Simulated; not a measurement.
# H_i (4-fold void) (+1) in a 72-atom cell of MgH2 (P4_2/mnm), part 2 of 2

How does the lattice of MgH2 (P4_2/mnm) respond to H_i (4-fold void) at charge +1, and which states lie at the filling edge? The model is a cell of 72 host atoms with 1 H put in.

Plane-wave PAW DFT, PBE; relaxation and single points of a defect supercell at fixed charge in a uniform background.

So far. Step 2 (Geometry, PBE): Among the atoms that came to bonding distance: H16–H73 0.77 Å (from 1.80).

## Step 3: Levels and charges at this geometry

Level of this step: plane-wave PAW DFT, PBE; single point of a charged defect supercell on the structure relaxed with PBE.

This run also reports how far each state near the gap is spread.

Contents of qp1.point/input.yaml:

```yaml
crystal:
  checkpoint: "../qp1.relax_smeared.run"
  host: checkpoint
total_charge: 1
basis:
  ecutwfc: 420
  xc_grid: 2
hamiltonian:
  xc: pbe
kpoints:
  mp_grid: { grid: [1, 1, 1] }
scf:
  occupations: { method: fermi_dirac, width: 0.01 }
  max_iter: 80
output:
  forces: true
  eigenvalues: true
  charged_corrections:
    epsilon: [4.16, 4.16, 4.21]
    static_epsilon: [11.89, 11.89, 8.5]
    defect_position: [0.25, 0.0, 0.75]
  eigenstates: { localisation: true }
  populations: true
  band_densities: [{ bands: [v1, v1] }, { bands: [c1, c1] }]
  write_density: true
  write_potential: true
  volumetric_format: npy
  elf: true
checkpoint:
  read: "../qp1.relax_smeared.run"
  write: "../qp1.point.run"
  compress: false
  write_wavefunctions: false
  write_every: 100000
```

The run is started by

```
dft run input.yaml --threads 4 --pin off --max-ram 7536MiB --backend cpu --events-out ev --progress --plain --runs-dir out
```

Numbers of over 12 decimals in the logs are rounded to 6 here.

What it wrote:

```text
[...]
crystal.checkpoint: the structure is that of <dir>, a `relax` run, at its step 14: its result, under pbe at a charge of 1 e; 73 atoms read, 0 with a starting moment; crystal.structure_sha256 for this input is
[...]
Crystal: 73 atoms, lattice volume = 737.467 Å³
Basis set: ecut = 420 eV, 14371 PW (Γ), exchange–correlation on 128×128×128 points (8 copies of the dense FFT grid, shifted against one another)
Bands: 217, of which v1, the nominal top of the filled ones, is band 144 counted from 1 (143 counted from 0)
Symmetry: 1 space group operations
[...]
k-points: 1
[...]
SCF iter   1: F=—  HF=-46964.155972 eV  |F-HF|=—  |Δ(HF+E_count)|=         —  Δρ=1.61e-6  dr2=2.52e-8  ethr=2.77e-11  ⟨swp⟩=5.0  Hψ=514  notcnv=0
[...]
SCF iter   2: F=-46964.155972 eV  HF=-46964.155972 eV  |F-HF|=1.00e-8  |Δ(HF+E_count)|=   1.34e-8  Δρ=1.02e-6  dr2=1.06e-8  ethr=8.76e-12  ⟨swp⟩=7.0  Hψ=846  notcnv=0
SCF 1 converged in 2 iterations: F = -46964.155972 eV  dr2 = 1.06e-8
[...]
SCF converged after 2 iterations
Free energy (F): -46964.155972 eV
[...]
Internal energy: -46964.155972 eV  (E = F + TS)
E sigma→0 (E₀):  -46964.155972 eV
Fermi energy:    3.908510 eV
[...]
--- Forces (eV/Å), atoms counted from 1 ---
  atom   1  Mg    -0.00016931    -0.00021124    -0.00022555
  atom   2  Mg     0.00098082    -0.00025013    -0.00017371
  [... 2 atoms left out ...]
  atom   5  H     -0.00026530    -0.00005091     0.00013629
  [... 7 atoms left out ...]
  atom  13  Mg    -0.00066755    -0.00086401     0.00015796
  atom  14  Mg     0.00076252    -0.00043630     0.00036860
  [... 1 atom left out ...]
  atom  16  H      0.00104308     0.00016796    -0.00004241
  atom  17  H     -0.00020872    -0.00005795    -0.00025824
  [... 13 atoms left out ...]
  atom  31  Mg    -0.00000539     0.00104791    -0.00010163
  [... 1 atom left out ...]
  atom  33  H     -0.00013582    -0.00029767    -0.00021447
  [... 2 atoms left out ...]
  atom  36  H     -0.00016639     0.00028823     0.00001492
  [... 13 atoms left out ...]
  atom  50  Mg    -0.00092232     0.00049229    -0.00102268
  [... 22 atoms left out ...]
  atom  73  H      0.00040863     0.00034908     0.00041388
  max |Σ_I F_I| component: 5.08e-5 eV/Å
[...]
F Makov-Payne    = n/a  (the rows are of the electrons' constant alone; dft place-levels tells what screens the charge)
[...]
--- Band table (eV) ---
[...]
--- Löwdin populations: 73 sites ---
  site symbol       q [e]
     0     Mg      8.5425
     1     Mg      8.5480
  [... 2 atoms left out ...]
     4      H      1.6844
  [... 7 atoms left out ...]
    12     Mg      8.5503
    13     Mg      8.5480
  [... 1 atom left out ...]
    15      H      1.0035
    16      H      1.6844
  [... 13 atoms left out ...]
    30     Mg      8.5517
  [... 1 atom left out ...]
    32      H      1.6785
  [... 2 atoms left out ...]
    35      H      1.6860
  [... 13 atoms left out ...]
    49     Mg      8.5540
  [... 22 atoms left out ...]
    72      H      1.0026
  spilling = 0.005990 (of n_electrons = 288.000000)
--- Band densities, each state counted as filled ---
  window                                       electrons  max residual (eV)  cut levels
  bands: [v1, v1]                               2.000000            7.3e-10           0
  bands: [c1, c1]                               2.000000             8.0e-5           0
```

It took 2.1 s on 4 threads of Intel Xeon Platinum 8375C at 2.90GHz (Ice Lake), shared host; peak memory 0.8 GiB; 6.7 s of CPU time.

States next to the filling edge at the first k-point, on the run's own zero (eigenstates.tsv). The participation number counts the atoms that a state is spread over, of 73; bands count from 0.

| spin | band | energy (eV) | occupation | participation | largest share on | share |
| --- | --- | --- | --- | --- | --- | --- |
| both | 138 | 1.473 | 2.00 | 11.6 | H27 | 0.16 |
| both | 139 | 1.476 | 2.00 | 20.7 | H10 | 0.10 |
| both | 140 | 1.531 | 2.00 | 17.2 | H5 | 0.08 |
| both | 141 | 1.543 | 2.00 | 18.9 | H34 | 0.10 |
| both | 142 | 1.561 | 2.00 | 17.3 | H22 | 0.09 |
| both | 143 | 1.568 | 2.00 | 19.3 | H36 | 0.07 |
| both | 144 | 6.244 | 0.00 | 21.5 | H16 | 0.13 |
| both | 145 | 6.637 | 0.00 | 34.3 | H72 | 0.08 |
| both | 146 | 6.806 | 0.00 | 34.5 | Mg38 | 0.07 |
| both | 147 | 6.881 | 0.00 | 43.1 | H73 | 0.05 |
| both | 148 | 6.884 | 0.00 | 53.5 | Mg13 | 0.03 |

Under PBE at the zone centre alone, the highest filled state is spread over 19 of 73 atoms, and the lowest empty one, 4.68 eV above it, is spread over 21 of 73 atoms.

Löwdin populations of the atoms near the centre, and their excess over far atoms of the same element, which can also hold differences between inequivalent host sites (the log counts sites from 0):

| atom | distance from the centre (Å) | electrons | excess |
| --- | --- | --- | --- |
| H73 | 1.42 | 1.003 | -0.682 |
| H17 | 1.76 | 1.684 | 0.000 |
| H33 | 1.77 | 1.679 | -0.006 |
| H36 | 1.81 | 1.686 | 0.001 |
| H16 | 2.11 | 1.003 | -0.681 |
| Mg14 | 2.40 | 8.548 | 0.003 |
| Mg31 | 2.40 | 8.552 | 0.007 |
| Mg13 | 2.62 | 8.550 | 0.006 |

Smooth density of the highest filled band in the ac plane at fractional y = 1.000, through the centre, with atoms of Mg within 0.45 Å of it.

Ten steps, logarithmic in the rise over the least value, from '_' (-0.05 × 1e-2 Å⁻³) to '@' (1.32 × 1e-2 Å⁻³), each cell a mean:
```
__====----------------------------------========**
++####**++==--------------------------========--==
##%%@@%%##++==------------------------========--++
%%@@@@@@%%**++==----------------------======----++
%%@@@@@@##**==------------------------======----++
**%%%%##**++==------------------------========--==
--****++==------------------------------========++
==========------------------------------========##
==++****++++====------------------------------==##
**%%%%%%##**++==--------------------------------==
##@@@@@@##**++==--------------------------------++
##@@@@@@##**==------------------------========--==
**%%%%%%**==------==------------------==++++++==--
++****++==----====++==------====------==******++--
++====----==++++++++++==++========----++**####**++
##++======++++******++==**++==++==----++**##%%****
**++----==++++++****++==**++======----++**####****
++++++==----==++++++++====--======----++**####**==
++######++==----======----------------==++****++--
##%%@@%%##++==------------------------==++++++====
##@@@@@@%%**==--------------------------======--++
##%%@@%%##**++==--------------------------------==
++######**++====--------------------------------++
++++++++++====----------------------------======##
```
Columns run along a (9.0 Å), rows up along c (9.0 Å). Atoms in or near the plane, at fractional coordinates: Mg at (0.00, 0.00), Mg at (0.00, 0.33), Mg at (0.00, 0.67), Mg at (0.52, 0.02), Mg at (0.49, 0.33), Mg at (0.52, 0.65).

Smooth density of the lowest empty band in the ac plane at fractional y = 1.000, through the centre, with atoms of Mg within 0.45 Å of it.

Ten steps, logarithmic in the rise over the least value, from '_' (0.000 Å⁻³) to '@' (0.091 Å⁻³), each cell a mean:
```
......::==++********++--__..__..----====----::..__
..__..--++**####%%##**--__....__..--------::..__..
......--++##%%%%@@%%##==......__..::------::..__..
::....==++##%%@@@@@@%%++........__..::----::..__..
::....--++##%%@@@@@@##==........__::::----::..__..
..__..--++**##%%%%%%##==__....__..::------::..__..
..__..--==****######++--__......::--====----..____
......::--++++****++==::......::--========--::..__
..____..--==========--..__....--==========--::..__
..____..::--------::..______::--==++++====--::____
....__..::::----::::..______::--==========--..__..
..____..::::--::::..________::--========--::..__..
..__..::::------::....______..::--====----::..__..
____..::----------::..______..::--------::..______
__..::------------::..______..::::----::::..______
____::----====------::____....::::::::::::......::
____::----====----::::____....::::::--::::....__..
____..::----------::..______..::::------::..______
____..::--------::::..______..::----------::____..
..____..::------::....______..----======--::..__..
..____..::::--::::....______::--========--::..__..
....__..::::----::::..______::--==++++====--..__..
..____..::--====----::..____::--==++++====--::____
......::--==++++++==--::......--==========--::..__
```
Columns run along a (9.0 Å), rows up along c (9.0 Å). Atoms in or near the plane, at fractional coordinates: Mg at (0.00, 0.00), Mg at (0.00, 0.33), Mg at (0.00, 0.67), Mg at (0.52, 0.02), Mg at (0.49, 0.33), Mg at (0.52, 0.65).

Electrostatic potential energy in the ac plane at fractional y = 1.000, through the centre, with atoms of Mg within 0.45 Å of it. With pseudopotentials it is smooth inside the atoms' cores, unlike the true potential.

Ten even steps from '_' (-63 eV) to '@' (8 eV), each cell a mean:
```
__--##@@@@@@@@@@@@@@%%##==::++%%@@@@@@@@@@@@%%**..
++##%%@@@@@@@@@@@@@@@@%%####%%@@@@@@@@@@@@@@@@%%**
%%@@@@@@@@@@@@@@@@@@@@@@@@@@@@@@@@@@@@@@@@@@@@@@%%
@@@@@@@@@@@@@@@@@@@@@@@@@@@@@@@@@@@@@@@@@@@@@@@@@@
@@@@@@@@@@@@@@@@@@@@@@@@@@@@@@@@@@@@@@@@@@@@@@@@@@
##%%@@@@@@@@@@@@@@@@@@%%%%%%%%@@@@@@@@@@@@@@@@%%%%
::++%%@@@@@@@@@@@@@@@@%%**++##%%@@@@@@@@@@@@%%##--
__::##@@@@@@@@@@@@@@%%**..__--##@@@@@@@@@@@@%%++__
__--##@@@@@@@@@@@@@@%%**..__--##@@@@@@@@@@@@%%**..
++##%%@@@@@@@@@@@@@@@@##++--**%%@@@@@@@@@@@@@@%%**
%%@@@@@@@@@@@@@@@@@@@@@@%%%%%%@@@@@@@@@@@@@@@@@@%%
@@@@@@@@@@@@@@@@@@@@@@@@@@@@@@@@@@@@@@@@@@@@@@@@@@
@@@@@@@@@@@@@@@@@@@@@@@@@@@@@@@@@@@@@@@@@@@@@@@@@@
##%%@@@@@@@@@@@@@@@@@@%%##%%%%@@@@@@@@@@@@@@@@%%%%
::++%%@@@@@@@@@@@@@@%%++::==##@@@@@@@@@@@@@@%%##--
__::##@@@@@@@@@@@@@@##..____**%%@@@@@@@@@@@@%%++__
__--##@@@@@@@@@@@@@@##::__..**%%@@@@@@@@@@@@%%**..
++##%%@@@@@@@@@@@@@@%%##++**%%@@@@@@@@@@@@@@@@%%**
%%@@@@@@@@@@@@@@@@@@@@%%%%%%@@@@@@@@@@@@@@@@@@@@%%
@@@@@@@@@@@@@@@@@@@@@@@@@@@@@@@@@@@@@@@@@@@@@@@@@@
@@@@@@@@@@@@@@@@@@@@@@@@%%%%@@@@@@@@@@@@@@@@@@@@@@
##%%@@@@@@@@@@@@@@@@@@%%##**##%%@@@@@@@@@@@@@@%%%%
::++%%@@@@@@@@@@@@@@%%##::..==%%@@@@@@@@@@@@%%##--
__::##@@@@@@@@@@@@@@%%**____::##@@@@@@@@@@@@%%++__
```
Columns run along a (9.0 Å; values clipped at the 3rd and 97th percentile), rows up along c (9.0 Å). Atoms in or near the plane, at fractional coordinates: Mg at (0.00, 0.00), Mg at (0.00, 0.33), Mg at (0.00, 0.67), Mg at (0.52, 0.02), Mg at (0.49, 0.33), Mg at (0.52, 0.65).

From the caveats of place-levels on the PBE run of this state at the zone centre alone, each cut to its opening words:

- charge +1: it parts from the run at its places by a charge that spreads by about 2.1 Å along one vector (1.6 Å or more is wide), by its potential at epsilon [4.16, 4.16, [...]
- charge +1: its only k-point is the zone centre, where a defect's energies can be off by tenths of an eV or more
- charge +1: its displacements don't fall off away from the defect: farther atoms stand 0.042 Å off the host's places

## Step 4: What came out

```
charge                                                                 : +1
total moment                                                           : none, the run has no spin polarisation
energy gained in the first finished relaxation of this state as set up : 2.78 eV, from the start as set up
largest displacement from the places given at the start                : 1.42 Å
neighbours of H73                                                      : H 0.77, Mg 2.25, Mg 2.36, Mg 2.36, H 2.49, H 2.49, H 2.49, H 2.49 Å
highest filled state at the first k-point                              : spread over 19 of 73 atoms
lowest empty state at the first k-point                                : 4.68 eV above it, spread over 21 of 73 atoms
```

**Reading.** At charge +1 the cell relaxes by 2.78 eV from its start (a figure that depends in part on that start) in its first finished relaxation; after the last one (PBE) atoms stand up to 1.42 Å from the places given at the start; at the first k-point the highest filled state is spread over 19 of 73 atoms and the lowest empty one lies 4.68 eV above it. place-levels (PBE) holds charge +1 at 0 μB. The energy fell by 2.785 eV from the randomly displaced start; against the sites as typed, H73 ends farthest off, by 1.42 Å, once the mean shift is taken out. H73 ends 1.42 Å from where it was put, so the defect's name tells the start alone. Against a neutral run at the same places, place-levels reads the difference in charge as wide (2.10 Å where it is widest against the cell, wide from 1.56 Å); the carrier so read can be that of either run. Keep in mind: sampling at the zone centre alone can move energies of charged and open-shell states by tenths of an eV or more in cells of this size; PBE makes the gap too small and tends to spread out bound carriers.

[Logs are printed without paths, hosts, clocks, repeated set-up lines and the standing remarks that a program may print on its own settings, such as how far it seeks lower states.]

[Hosts, paths, dates, database ids (printed as entryN), source tags and the programs' standing remarks are cut or masked in the printed files.]

[A defect's name tells the site on which it was built; relaxed atoms can leave that site.]

[For some hosts the program warned that the k-mesh of the response run may be too coarse for force constants and the static dielectric constant; such warnings are not shown here.]
